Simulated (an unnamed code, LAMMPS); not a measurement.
# Gap against volume in glassy 63GeO2-37SiO2 (mol %) (105 atoms)

Density of this cell: 3.18 g/cm³. The cell holds 105 atoms: 22 Ge, 13 Si and 70 O. Cell: a = 11.919 Å, b = 11.812 Å, c = 11.435 Å, α = 92.2°, β = 90.9°, γ = 90.3°. The starting structure: 105 atoms (22 Ge, 13 Si, 70 O) placed at random at 3.15 g/cm³, melted at 4000 K for 10 ps at fixed volume with the Morse and Coulomb pair potential with partial charges (Pedone, Malavasi, Menziani, Cormack and Segre, J. Phys. Chem. B 110, 11780 (2006)). Quenched from 4000 K to 300 K at 25 K/ps and fixed volume, held 10 ps at zero pressure, then minimised at fixed cell.

Calculated with the unnamed code: Kohn-Sham DFT, PBE, PAW (set soft_2), plane waves; cutoff 420 eV, Γ point, fixed occupations. The relaxed cell was scaled evenly and the atoms were relaxed at each volume. The gap is that between the highest filled and the lowest empty Kohn-Sham level on the run's k-points.

| volume (Å³/atom) | gap (eV) |
| --- | --- |
| 13.786 | 2.519 |
| 14.399 | ? |
| 14.858 | 2.626 |
| 15.318 | 2.580 |
| 15.777 | 2.507 |
| 16.237 | 2.422 |

Task: Fit a straight line in ln V to the rows given and interpolate to the withheld row.

Worked fit:

A volume deformation potential makes the spacing linear in u = ln(V/V0), with V0 = 15.318 Å³ the relaxed volume; v is the spacing.

| u = ln(V/V0) | v (eV) |
| --- | --- |
| -0.105360 | 2.5187 |
| -0.0304602 | 2.6262 |
| 0 | 2.5798 |
| 0.0295585 | 2.5069 |
| 0.0582688 | 2.4223 |

With n = 5: mean u = -0.00959868, mean v = 2.53078, Σ(u − ū)² = 0.015837, Σ(u − ū)(v − v̄) = -0.0086606. Slope b = -0.0086606 / 0.015837 = -0.54686; intercept a = v̄ − b ū = 2.5255.

At the withheld volume u = -0.06188, and v = a + b u.

Prediction at 14.399: 2.559 eV. The run gave 2.422 eV, so the fit is high by 0.14 eV (5.7 % of the value).

The rows follow a line only loosely (correlation 0.16 in size over all rows, under the 0.97 asked here), so the slope of -0.55 eV is a mean trend and no deformation potential. Among the rows given, the largest miss of the fit is at 14.858, by 0.084 eV (41 % of the range of the table).

Limits: The table spans 16 % in volume, wide for a linear law. Semilocal functionals tend to put gaps under measured ones. Only the Γ point is sampled. Atoms move by up to 0.8 Å in these relaxations, so the structure changes along the series. Defect or tail levels can set the spacing of a disordered cell.

Wall times in the study that this comes from, which may hold more runs than are used here (unnamed code, PBE, Si13Ge22O70, 105 atoms, k-mesh 1×1×1, cutoff 420 eV), all on 4 threads of Intel Xeon at 2.80GHz (Skylake/Cascade Lake), shared host:

| run | runs | wall time |
| --- | --- | --- |
| SCF and DOS | 1 | 35 s |
| relaxation of atoms | 5 | 2.6 to 4.4 min each |

[Hosts, paths, dates, database ids (printed as entryN), source tags and the programs' standing remarks are cut or masked in the printed files.]
